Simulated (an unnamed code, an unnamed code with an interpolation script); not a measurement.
# Settings in Wannier-interpolated G0W0: MoSe2 (P6_3/mmc)

Wanted: errors and cost of interpolated bands of MoSe2 (P6_3/mmc) under coarser or faulty settings.

Method: maximally localised Wannier functions, LDA, plane waves, PAW; PAW set soft_1, in the unnamed code.

The database entry behind the starting cell has ideal inner coordinates that were not refined, so it need not match the best structure at ambient conditions.

**1. Starting point**

It takes space group P6_3/mmc (No. 194, hexagonal). Conventional cell: a = 3.288 Å, b = 3.288 Å, c = 12.900 Å, α = 90.00°, β = 90.00°, γ = 120.00°. Mo has 6 Se at 2.49 Å nearest. Nearest to Se lie 3 Mo at 2.49 Å. Farther neighbours and most contacts between anions are not listed.

The cell and positions come from the Crystallography Open Database and are kept as given unless a step says otherwise.

**2. Wannier model on 12×12×4**

Localised functions give a small Hamiltonian that interpolates between mesh points at no cost.

Contents of input.yaml:

```yaml
crystal:
  lattice:
    - [3.288, 0.0, 0.0]
    - [-1.644, 2.8474915276, 0.0]
    - [0.0, 0.0, 12.9]
  atoms:
    - { symbol: Mo, position: [0.3333333333, 0.6666666667, 0.25] }
    - { symbol: Mo, position: [0.6666666667, 0.3333333333, 0.75] }
    - { symbol: Se, position: [0.3333333333, 0.6666666667, 0.625] }
    - { symbol: Se, position: [0.6666666667, 0.3333333333, 0.125] }
    - { symbol: Se, position: [0.3333333333, 0.6666666667, 0.875] }
    - { symbol: Se, position: [0.6666666667, 0.3333333333, 0.375] }
kpoints:
  mp_grid: { grid: [6, 6, 2] }
hamiltonian:
  xc: lda
  pseudopotentials: { kind: paw, paw: { folder: soft_1 }, xc_functional: pbe }
scf:
  occupations: { method: fixed }
  n_extra_bands: 64
output:
  wannier:
    kmesh: [12, 12, 4]
    projections: [{ species: Mo, l: d, shell: 4 }, { species: Se, l: p, shell: 4 }]
    minimise: true
    write_hr: true
    seedname: w
    conv_tol: 1.0e-06
    max_iter: 20000
    stability_check: false
    disentanglement:
      window: [5.12, 17.47]
      frozen_window: [5.12, 14.47]
      conv_tol: 1.0e-08
```

On the command line:

```sh
$ dft run input.yaml --threads 3 --pin off --max-ram 92160MiB --backend cuda --events-out ev --progress --plain --runs-dir out --devices 1 --max-vram 13GiB
```

Numbers of over 12 decimals in the logs are rounded to 6 here.

Log:

```text
scf.n_extra_bands = 64 over 46 filled bands (N_el = 92.0): the run solves 110 bands
GPUs: using 1 of 1 available (devices: 1).
Engine: dft, x86_64-unknown-linux-gnu
Pseudopotentials: kind: paw
Pseudopotential: Mo, paw, valence charge 14, recommended cutoff 420 eV (normal), soft_1/Mo.paw
Pseudopotential: Se, paw, valence charge 16, recommended cutoff 420 eV (normal), soft_1/Se.paw
Functional definition: SPW92
  exchange = slater_x
  correlation = pw_c
device memory: the entry about to start is reckoned to put 4.3 GiB on a device that reports 58.6 GiB free (of which the cap on the GPU budget leaves the run 13.0 GiB)
GPU FFT provider: cuFFT
GPU libraries: cuBLAS 13.8.2, cuFFT 12.4.0, cuSOLVER 12.3.4
Crystal: 6 atoms, lattice volume = 120.777 Å³
Basis set: ecut = 420 eV, 2395 PW (Γ)
Bands: 110, of which v1, the nominal top of the filled ones, is band 46 counted from 1 (45 counted from 0)
Symmetry: 24 space group operations
Space group: P63/mmc (ITA 194), of the structure as read, at distance tolerance 4.9e-5 Å
k-points: 14 of 72
Non-local potential: Mo, projectors of the file, l = 0: 3, l = 1: 2, l = 2: 2, l = 3: 1
Non-local potential: Se, projectors of the file, l = 0: 2, l = 1: 2, l = 2: 3, l = 3: 1
PAW form: soft (Blöchl's): semilocal exchange-correlation on the pseudo side does not see the compensation charge
PAW frozen core: Mo, regenerated for the run's functional, and the local potential with it (the file was generated under x = pbe(κ = 0.804, μ = 0.219515), c = pbe(β = 0.066725))
PAW frozen core: Se, regenerated for the run's functional, and the local potential with it (the file was generated under x = pbe(κ = 0.804, μ = 0.219515), c = pbe(β = 0.066725))
PAW one-centre angular grid: Mo, 590 points (default); XC on 64 Gauss nodes
PAW one-centre angular grid: Se, 590 points (default); XC on 64 Gauss nodes
Initial density: superposition of atomic densities (chi_scale 0.1, normalization cell, long waves kept (reshape's long-wave potential 0.08 eV rms))
Initial wavefunctions: pseudopotential atomic-orbital guess
GPU buffer pool allocated for 51840 grid points (all kernels)
GPU transforms: local potential and band sums: pruned to the plane-wave sphere, on 24×24×90
Functional: x = slater, c = lda
SCF iter   1: F=—  HF=-31224.612541 eV  |F-HF|=—  |Δ(HF+E_count)|=         —  Δρ=4.32e-2  dr2=4.87e0  ethr=3.10e-3  ⟨swp⟩=4.1  Hψ=5226  notcnv=0  defer=802
preconditioner: auto → Resta (q_TF=auto, 2.607 Å⁻¹)  ε∞=1.8  [insulator: Δε(μ)=0.442 eV  Ē_g=22.859 eV  n_scr=40 (ndim 8)  ℏωp=20.3 eV  f_vac=0.026  ε∞_Penn≈1.8]
SCF iter   2: F=—  HF=-31223.417107 eV  |F-HF|=—  |Δ(HF+E_count)|=    1.20e0  Δρ=2.93e-2  dr2=1.47e0  ethr=3.10e-3  ⟨swp⟩=2.0  Hψ=1844  notcnv=0  defer=832
[...]
E_local      = -13057.017626  (includes V_loc(G=0)·N_el)
  E_nonlocal   = -1093.333244
  E_hartree    = 6535.286385
  E_xc         = -692.924680
  E_vxc        = -805.435952  (∫ρ·V_xc dr)
  E_paw        = -14383.470351  (= ΣΔE_a)
  E_vpaw       = -1104.073906  (= ΣTr[D̂ρ^β])
  E_aug_tail   = -0.001422  (compensation charges beyond the density's cutoff)
  E_ewald      = -9838.366413
  E_core_change = 9.815071  (= ΣΔE_core)
  E_smearing   = -0.000000  (= −TS)
  E_closure    = -0.000000  (closes the sum)
  Σ components = -31223.140183   (vs F -31223.140183, Δ=0.00e0)
--- Band table (eV; the first three rows and the last of 14) ---
  k-point 0: bands = [... 42 lower, 10.1075, 10.8342, 11.0798, 11.9451, 14.3358, 14.3358, 14.3861, 14.3861, ... 60 higher]
  k-point 1: bands = [... 42 lower, 10.0880, 10.0880, 11.7504, 11.7504, 14.3529, 14.3529, 14.3529, 14.3529, ... 60 higher]
  k-point 2: bands = [... 42 lower, 10.1324, 10.8148, 11.1175, 11.2560, 13.4924, 13.7541, 14.0679, 14.1045, ... 60 higher]
  k-point 13: bands = [... 42 lower, 9.3465, 9.3465, 11.3387, 11.3387, 12.8132, 12.8132, 14.1059, 14.1059, ... 60 higher]
Wannier search: line search 1 of at most 20000: gauge-dependent spread (as the search counts it) 2.9965521 Å², largest recent change 2.3e-1 Å² against conv_tol 1.0e-6 Å², 0 stops escaped
Wannier search: line search 100 of at most 20000: gauge-dependent spread (as the search counts it) 2.5624487 Å², largest recent change 2.4e-6 Å² against conv_tol 1.0e-6 Å², 0 stops escaped
Wannier search: line search 200 of at most 20000: gauge-dependent spread (as the search counts it) 2.5622049 Å², largest recent change 2.6e-6 Å² against conv_tol 1.0e-6 Å², 0 stops escaped
Wannier search: line search 300 of at most 20000: gauge-dependent spread (as the search counts it) 2.5619728 Å², largest recent change 2.5e-6 Å² against conv_tol 1.0e-6 Å², 0 stops escaped
Wannier search: line search 400 of at most 20000: gauge-dependent spread (as the search counts it) 2.5617506 Å², largest recent change 2.2e-6 Å² against conv_tol 1.0e-6 Å², 0 stops escaped
Wannier search: line search 500 of at most 20000: gauge-dependent spread (as the search counts it) 2.5615368 Å², largest recent change 2.3e-6 Å² against conv_tol 1.0e-6 Å², 0 stops escaped
Wannier search: line search 600 of at most 20000: gauge-dependent spread (as the search counts it) 2.5613333 Å², largest recent change 2.1e-6 Å² against conv_tol 1.0e-6 Å², 0 stops escaped
Wannier search: line search 700 of at most 20000: gauge-dependent spread (as the search counts it) 2.5611391 Å², largest recent change 1.9e-6 Å² against conv_tol 1.0e-6 Å², 0 stops escaped
[...]
Wannier search: line search 1500 of at most 20000: gauge-dependent spread (as the search counts it) 2.5598866 Å², largest recent change 1.3e-6 Å² against conv_tol 1.0e-6 Å², 0 stops escaped
Wannier search: line search 1600 of at most 20000: gauge-dependent spread (as the search counts it) 2.5597648 Å², largest recent change 1.2e-6 Å² against conv_tol 1.0e-6 Å², 0 stops escaped
Wannier search: line search 1700 of at most 20000: gauge-dependent spread (as the search counts it) 2.5596476 Å², largest recent change 1.3e-6 Å² against conv_tol 1.0e-6 Å², 0 stops escaped
Wannier search: line search 1800 of at most 20000: gauge-dependent spread (as the search counts it) 2.5595368 Å², largest recent change 1.3e-6 Å² against conv_tol 1.0e-6 Å², 0 stops escaped
[key lines of the parts left out:]
SCF converged after 8 iterations
Free energy (F): -31223.140183 eV
Fermi energy:    11.945086 eV
```

Elapsed: 57 s, on 1 × NVIDIA H100 80GB HBM3 (shared by 6 runs) with 3 threads of AMD EPYC 7R13 (Zen 3), shared host; peak memory 2 GiB.

In the SCF lines HF is the Harris–Foulkes energy and dr2 the Hartree energy of the density residual, in eV; the loop may stop once dr2 is under the threshold and the program's other checks hold. Hψ counts applications of the Hamiltonian.

Numbers from this step:

| Item | Value |
| --- | --- |
| gauge-invariant spread | 41.04 Å² |
| diagonal spread | 0.06244 Å² |
| off-diagonal spread | 2.497 Å² |
| total spread | 43.60 Å² |
| least projectability | 0.5605 |
| localisation steps | 1802 |
| disentanglement steps | 20 |
| r.m.s. interpolation error | 3.45e-4 eV |
| r.m.s. error near the gap | 4.70e-4 eV |

Near the gap the model misses directly solved bands by 0.5 meV r.m.s. and by 6 meV at most in the window tested. This tests the starting bands, not the corrections carried with them.

**3. Wannier model on 6×6×2**

Changes to input.yaml since step 2:

```diff
@@ -22,3 +22,3 @@
   wannier:
-    kmesh: [12, 12, 4]
+    kmesh: [6, 6, 2]
     projections: [{ species: Mo, l: d, shell: 4 }, { species: Se, l: p, shell: 4 }]
```

Log:

```text
[...]
GPUs: using 1 of 1 available (devices: 1).
[...]
GPU FFT provider: cuFFT
GPU libraries: cuBLAS 13.8.2, cuFFT 12.4.0, cuSOLVER 12.3.4
Crystal: 6 atoms, lattice volume = 120.777 Å³
Basis set: ecut = 420 eV, 2395 PW (Γ)
Bands: 110, of which v1, the nominal top of the filled ones, is band 46 counted from 1 (45 counted from 0)
Symmetry: 24 space group operations
[...]
k-points: 14 of 72
[...]
GPU buffer pool allocated for 51840 grid points (all kernels)
[...]
SCF iter   1: F=—  HF=-31224.612541 eV  |F-HF|=—  |Δ(HF+E_count)|=         —  Δρ=4.32e-2  dr2=4.87e0  ethr=3.10e-3  ⟨swp⟩=4.1  Hψ=5226  notcnv=0  defer=802
[...]
SCF iter   8: F=-31223.140183 eV  HF=-31223.140183 eV  |F-HF|=7.71e-10  |Δ(HF+E_count)|=   3.25e-6  Δρ=7.42e-6  dr2=7.85e-8  ethr=1.09e-10  ⟨swp⟩=12.7  Hψ=11179  notcnv=0
SCF 1 converged in 8 iterations: F = -31223.140183 eV  dr2 = 7.85e-8
[...]
NSCF: frozen V_eff on 14 k-points
[...]
SCF converged after 8 iterations
Free energy (F): -31223.140183 eV
[...]
Internal energy: -31223.140183 eV  (E = F + TS)
E sigma→0 (E₀):  -31223.140183 eV
Fermi energy:    11.945086 eV
[...]
--- Band table (eV; the first three rows and the last of 14) ---
  k-point 0: bands = [... 42 lower, 10.1075, 10.8342, 11.0798, 11.9451, 14.3358, 14.3358, 14.3861, 14.3861, ... 60 higher]
  k-point 1: bands = [... 42 lower, 10.0880, 10.0880, 11.7504, 11.7504, 14.3529, 14.3529, 14.3529, 14.3529, ... 60 higher]
  k-point 2: bands = [... 42 lower, 10.1324, 10.8148, 11.1175, 11.2560, 13.4924, 13.7541, 14.0679, 14.1045, ... 60 higher]
  k-point 13: bands = [... 42 lower, 9.3465, 9.3465, 11.3387, 11.3387, 12.8132, 12.8132, 14.1059, 14.1059, ... 60 higher]
[...]
WARN: <dir> 96 periodic images of 96 elements of H(R) lie 4.88e-4 to 1.95e-3 Å beyond their element's nearest image, near the 9.77e-4 Å window within which an element is shared among its images; whether they share it moves the interpolated H(k) by 5.7e-3 eV (Frobenius norm, root mean square over the Brillouin zone); at the model's own mesh points H(k) does not change
```

It took 15 s on 1 × NVIDIA H100 80GB HBM3 (shared by 6 runs) with 3 threads; peak memory 1.1 GiB.

Numbers from this step:

| Property | Result |
| --- | --- |
| gauge-invariant spread | 38.15 Å² |
| diagonal spread | 0.05558 Å² |
| off-diagonal spread | 2.587 Å² |
| total spread | 40.80 Å² |
| least projectability | 0.5600 |
| localisation steps | 1436 |
| disentanglement steps | 4 |
| r.m.s. interpolation error | 0.007170 eV |
| r.m.s. error near the gap | 0.009286 eV |

Near the gap the model misses directly solved bands by 9.3 meV r.m.s. and by 56 meV at most in the window tested. This tests the starting bands, not the corrections carried with them.

Frozen up to 2.52 eV; above it the model need not follow the bands. The electronic bands at the labelled points (eV, zero at the valence-band top; v1 is the highest filled band, c1 the lowest empty one):

| point | v4 | v3 | v2 | v1 | c1 | c2 | c3 | c4 |
| --- | --- | --- | --- | --- | --- | --- | --- | --- |
| Γ | -1.84 | -1.11 | -0.87 | 0.00 | 2.39 | 2.39 | 2.44 | 2.44 |
| halfway | -2.10 | -1.39 | -1.33 | -1.27 | 1.10 | 1.73 | 1.89 | 1.94 |
| M | -1.40 | -1.32 | -1.22 | -1.20 | 1.35 | 1.40 | 1.70 | 1.97 |
| halfway | -2.52 | -2.11 | -0.95 | -0.77 | 1.24 | 1.34 | 2.01 | 2.15 |
| K | -2.45 | -2.45 | -0.69 | -0.51 | 0.87 | 0.87 | 1.70 | 2.65 |
| halfway | -1.55 | -1.33 | -1.31 | -1.30 | 0.83 | 1.59 | 1.61 | 1.65 |
| Γ | -1.84 | -1.11 | -0.87 | 0.00 | 2.39 | 2.39 | 2.44 | 2.44 |
| halfway | -1.84 | -1.65 | -0.49 | -0.04 | 2.39 | 2.39 | 2.43 | 2.43 |
| A | -1.86 | -1.86 | -0.19 | -0.19 | 2.41 | 2.41 | 2.41 | 2.41 |
| halfway | -1.84 | -1.84 | -1.27 | -1.27 | 1.45 | 1.45 | 1.83 | 1.83 |
| L | -1.30 | -1.30 | -1.26 | -1.26 | 1.37 | 1.37 | 1.85 | 1.85 |
| halfway | -2.36 | -2.36 | -0.85 | -0.85 | 1.30 | 1.30 | 2.05 | 2.05 |
| H | -2.60 | -2.60 | -0.61 | -0.61 | 0.87 | 0.87 | 2.16 | 2.16 |
| halfway | -1.48 | -1.48 | -1.31 | -1.31 | 1.15 | 1.15 | 1.73 | 1.73 |
| A | -1.86 | -1.86 | -0.19 | -0.19 | 2.41 | 2.41 | 2.41 | 2.41 |
| jump to L | -1.30 | -1.30 | -1.26 | -1.26 | 1.37 | 1.37 | 1.85 | 1.85 |
| halfway | -1.37 | -1.30 | -1.23 | -1.23 | 1.36 | 1.39 | 1.75 | 1.94 |
| M | -1.40 | -1.32 | -1.22 | -1.20 | 1.35 | 1.40 | 1.70 | 1.97 |
| jump to H | -2.60 | -2.60 | -0.61 | -0.61 | 0.87 | 0.87 | 2.16 | 2.16 |
| halfway | -2.52 | -2.52 | -0.66 | -0.54 | 0.87 | 0.87 | 1.82 | 2.56 |
| K | -2.45 | -2.45 | -0.69 | -0.51 | 0.87 | 0.87 | 1.70 | 2.65 |

The same for Kohn-Sham, solved directly:

| point | v4 | v3 | v2 | v1 | c1 | c2 | c3 | c4 |
| --- | --- | --- | --- | --- | --- | --- | --- | --- |
| Γ | -1.84 | -1.11 | -0.87 | 0.00 | 2.39 | 2.39 | 2.44 | 2.44 |
| M | -1.40 | -1.32 | -1.22 | -1.20 | 1.35 | 1.40 | 1.70 | 1.97 |
| K | -2.45 | -2.45 | -0.69 | -0.51 | 0.87 | 0.87 | 1.70 | 2.65 |
| Γ | -1.84 | -1.11 | -0.87 | 0.00 | 2.39 | 2.39 | 2.44 | 2.44 |
| A | -1.86 | -1.86 | -0.19 | -0.19 | 2.41 | 2.41 | 2.41 | 2.41 |
| L | -1.30 | -1.30 | -1.26 | -1.26 | 1.37 | 1.37 | 1.85 | 1.85 |
| H | -2.60 | -2.60 | -0.61 | -0.61 | 0.87 | 0.87 | 2.16 | 2.16 |
| A | -1.86 | -1.86 | -0.19 | -0.19 | 2.41 | 2.41 | 2.41 | 2.41 |
| L | -1.30 | -1.30 | -1.26 | -1.26 | 1.37 | 1.37 | 1.85 | 1.85 |
| M | -1.40 | -1.32 | -1.22 | -1.20 | 1.35 | 1.40 | 1.70 | 1.97 |
| H | -2.60 | -2.60 | -0.61 | -0.61 | 0.87 | 0.87 | 2.16 | 2.16 |
| K | -2.45 | -2.45 | -0.69 | -0.51 | 0.87 | 0.87 | 1.70 | 2.65 |

**4. A faulty Wannier input**

Changes to input.yaml since step 3:

```diff
@@ -31,4 +31,4 @@
     disentanglement:
-      window: [5.12, 17.47]
-      frozen_window: [5.12, 14.47]
+      window: [5.12, 12.77]
+      frozen_window: [5.12, 12.57]
       conv_tol: 1.0e-08
```

Log:

```text
scf.n_extra_bands = 64 over 46 filled bands (N_el = 92.0): the run solves 110 bands
GPUs: using 1 of 1 available (devices: 1).
Engine: dft, x86_64-unknown-linux-gnu
Pseudopotentials: kind: paw
Pseudopotential: Mo, paw, valence charge 14, recommended cutoff 420 eV (normal), soft_1/Mo.paw
Pseudopotential: Se, paw, valence charge 16, recommended cutoff 420 eV (normal), soft_1/Se.paw
Functional definition: SPW92
  exchange = slater_x
  correlation = pw_c
device memory: the entry about to start is reckoned to put 4.3 GiB on a device that reports 27.6 GiB free (of which the cap on the GPU budget leaves the run 13.0 GiB)
GPU FFT provider: cuFFT
GPU libraries: cuBLAS 13.8.2, cuFFT 12.4.0, cuSOLVER 12.3.4
Crystal: 6 atoms, lattice volume = 120.777 Å³
Basis set: ecut = 420 eV, 2395 PW (Γ)
Bands: 110, of which v1, the nominal top of the filled ones, is band 46 counted from 1 (45 counted from 0)
Symmetry: 24 space group operations
Space group: P63/mmc (ITA 194), of the structure as read, at distance tolerance 4.9e-5 Å
k-points: 14 of 72
Non-local potential: Mo, projectors of the file, l = 0: 3, l = 1: 2, l = 2: 2, l = 3: 1
Non-local potential: Se, projectors of the file, l = 0: 2, l = 1: 2, l = 2: 3, l = 3: 1
PAW form: soft (Blöchl's): semilocal exchange-correlation on the pseudo side does not see the compensation charge
PAW frozen core: Mo, regenerated for the run's functional, and the local potential with it (the file was generated under x = pbe(κ = 0.804, μ = 0.219515), c = pbe(β = 0.066725))
[...]
NSCF: frozen V_eff on 14 k-points
[...]
device memory: the entry about to start is reckoned to put 3.9 GiB on a device that reports 26.7 GiB free (of which the cap on the GPU budget leaves the run 13.0 GiB)
NSCF: frozen V_eff on 18 k-points
the Wannier pass solved 18 of the 72 points of its mesh, and has the states at the others by symmetry: states obtained by the crystal's operations at points that were solved too leave a residual of 3.96e-13 eV (read by the count's bands and the next), within 8.33e-6 eV
SCF converged after 8 iterations
Free energy (F): -31223.140183 eV
Harris-Foulkes:  -31223.140183 eV  (|F-HF|=7.71e-10)
Internal energy: -31223.140183 eV  (E = F + TS)
E sigma→0 (E₀):  -31223.140183 eV
Fermi energy:    11.945086 eV
--- Per-component energies (eV) ---
  E_band       = -1692.420992
  E_kinetic    = 1296.872098
  E_local      = -13057.017626  (includes V_loc(G=0)·N_el)
  E_nonlocal   = -1093.333244
  E_hartree    = 6535.286385
  E_xc         = -692.924680
  E_vxc        = -805.435952  (∫ρ·V_xc dr)
  E_paw        = -14383.470351  (= ΣΔE_a)
  E_vpaw       = -1104.073906  (= ΣTr[D̂ρ^β])
  E_aug_tail   = -0.001422  (compensation charges beyond the density's cutoff)
  E_ewald      = -9838.366413
  E_core_change = 9.815071  (= ΣΔE_core)
  E_smearing   = -0.000000  (= −TS)
  E_closure    = -0.000000  (closes the sum)
  Σ components = -31223.140183   (vs F -31223.140183, Δ=0.00e0)
--- Band table (eV; the first three rows and the last of 14) ---
  k-point 0: bands = [... 42 lower, 10.1075, 10.8342, 11.0798, 11.9451, 14.3358, 14.3358, 14.3861, 14.3861, ... 60 higher]
  k-point 1: bands = [... 42 lower, 10.0880, 10.0880, 11.7504, 11.7504, 14.3529, 14.3529, 14.3529, 14.3529, ... 60 higher]
  k-point 2: bands = [... 42 lower, 10.1324, 10.8148, 11.1175, 11.2560, 13.4924, 13.7541, 14.0679, 14.1045, ... 60 higher]
  k-point 13: bands = [... 42 lower, 9.3465, 9.3465, 11.3387, 11.3387, 12.8132, 12.8132, 14.1059, 14.1059, ... 60 higher]
```

Run time: 9.7 s. Hardware: 1 × NVIDIA H100 80GB HBM3 (shared by 6 runs) with 3 threads; peak memory 1 GiB.

The self-consistent loop converged; the step after it was not made. The program's words: output.wannier: at mesh point 0 (counted from 0) output.wannier.disentanglement.window holds 14 states for 22 functions, beside 0 of inner shells that are left out. Raise the window's top, and output.wannier.disentanglement.top_band where it is typed. No Wannier file is written

The fault put into this input: an outer window with too few states.

**5. G0W0: 6×6×2 mesh, 503 empty bands, screening to 150 eV, PAW set soft_1 files**

G0W0 replaces the xc potential by the self-energy, built once from these orbitals. Only a window of levels is corrected, while the sums run over the empty bands that the input names.

This step: G0W0 on LDA, plane waves, PAW; PAW set soft_1.

input.yaml, the sections that differ from step 4:

```yaml
scf:
  occupations: { method: fixed }
gw:
  n_empty_bands: 503
  ecut_chi: 150.0
  qp_bands: [v14, c6]
  screening: { model: contour_deformation }
# crystal, kpoints, hamiltonian: as in step 4
# output: removed
```

Log:

```text
GPUs: using 1 of 1 available (devices: 1).
[...]
GPU FFT provider: cuFFT
GPU libraries: cuBLAS 13.8.2, cuFFT 12.4.0, cuSOLVER 12.3.4
Crystal: 6 atoms, lattice volume = 120.777 Å³
Basis set: ecut = 420 eV, 2395 PW (Γ)
Bands: 56, of which v1, the nominal top of the filled ones, is band 46 counted from 1 (45 counted from 0)
Symmetry: 24 space group operations
[...]
k-points: 14 of 72
[...]
0    40     10.0685   -20.2801     1.1729   -19.1482  0.7376    10.1094    10.1095  root
[...]
13    49     14.1059   -12.7591    -4.5402   -17.7852  0.7451    14.5977    14.5918  root
    13    50     14.1059   -12.7591    -4.5402   -17.7852  0.7451    14.5977    14.5918  root
    13    51     14.6427   -15.1422    -5.2389   -20.8326  0.6858    15.1064    15.0942  root
    13    52     14.6427   -15.1422    -5.2389   -20.8326  0.6858    15.1064    15.0942  root
[key lines of the parts left out:]
SCF converged after 9 iterations
Free energy (F): -31223.140183 eV
Fermi energy:    11.945114 eV
```

The job ended after 49 s (1 × NVIDIA H100 80GB HBM3 (shared by 6 runs) with 3 threads; peak memory 1.8 GiB; 83 s of CPU time).

The G0W0 gap on the mesh is 1.152 eV.

(Part 1 of 2 ends here.)

[Paths, hosts, dates, memory and timing lines, banners, echoed tables and standing remarks are left out of the program output.]

[Logs are printed without paths, hosts, clocks, repeated set-up lines and the standing remarks that a program may print on its own settings, such as how far it seeks lower states.]

[Runs of the session that timed out or met a known fault of the program may be left out.]

[Hosts, paths, dates, database ids (printed as entryN), source tags and the programs' standing remarks are cut or masked in the printed files.]
